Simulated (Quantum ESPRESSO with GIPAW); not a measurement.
# Assigning the 17O lines of NbPO5

The values are calculated: DFT, PBEsol, plane-wave PAW (pslibrary 1.0.0 recipes), scalar-relativistic, GIPAW shieldings (Quantum ESPRESSO with GIPAW, a patched development version). Shieldings are without the macroscopic shape term, which is common to all sites.

```
Nb P O
1.0
     6.38730    0.00000    0.00000
     0.00000    6.38730    0.00000
     0.00000    0.00000    4.10370
Nb P O
2 2 10
Cartesian
  0.0000 3.1936 0.8815
  3.1936 0.0000 3.2222
  0.0000 0.0000 2.0518
  3.1936 3.1936 2.0518
  5.1452 0.1565 2.9426
  3.3502 4.4358 2.9426
  1.2421 6.2308 2.9426
  3.0371 1.9515 2.9426
  4.4358 3.0371 1.1611
  6.2308 5.1452 1.1611
  1.9515 3.3502 1.1611
  0.1565 1.2421 1.1611
  0.0000 3.1936 3.2148
  3.1936 0.0000 0.8889
```

The cell is an entry of the Crystallography Open Database; it need not be the form that is stable at ambient conditions. The coordinates shown are those after relaxation (atoms relaxed).

The O sites:

```csv
site,atom no.,atoms in cell,site symmetry,surroundings,bonds (Å)
O(1),5,8,1,non-bridging on P,1.54 to 1.98
O(2),13,2,4,bound to Nb,1.770
```

The lines to be assigned:

```csv
line,σ_iso (ppm),relative area,span (ppm),skew
A,38.6,4,184.3,-0.07
B,-403.5,1,857.8,1.00
```

**Question.** Which site gives which line?

A: A is O(1) (non-bridging on P); B is O(2) (bound to Nb). The areas settle A and B, whose multiplicities are unique. O(2) lies on an axis of order three or more, which demands an axial or isotropic tensor.

Measured cost of this study's runs, whether or not they are used above (PBEsol, NbPO5, 14 atoms, k-mesh 4×4×6, cutoff 55 Ry), all on 4 MPI ranks of Intel Xeon Platinum 8259CL at 2.50GHz (Skylake/Cascade Lake), shared host:

| program | run | wall time |
| --- | --- | --- |
| Quantum ESPRESSO's pw.x | SCF | 9.5 min |
| Quantum ESPRESSO's gipaw.x | NMR shieldings | 28 min |

Each time is that of one step. Some steps read the files of earlier runs, which need not all be listed here.

[Banner, clock, file and message-heading lines were taken out of the pw.x and gipaw.x logs.]

[Logs are printed without paths, hosts, clocks, repeated set-up lines and the standing remarks that a program may print on its own settings, such as how far it seeks lower states.]

[Hosts, paths, dates, database ids (printed as entryN), source tags and the programs' standing remarks are cut or masked in the printed files.]

[This study's Quantum ESPRESSO runs used a patched development version (8.0dev).]
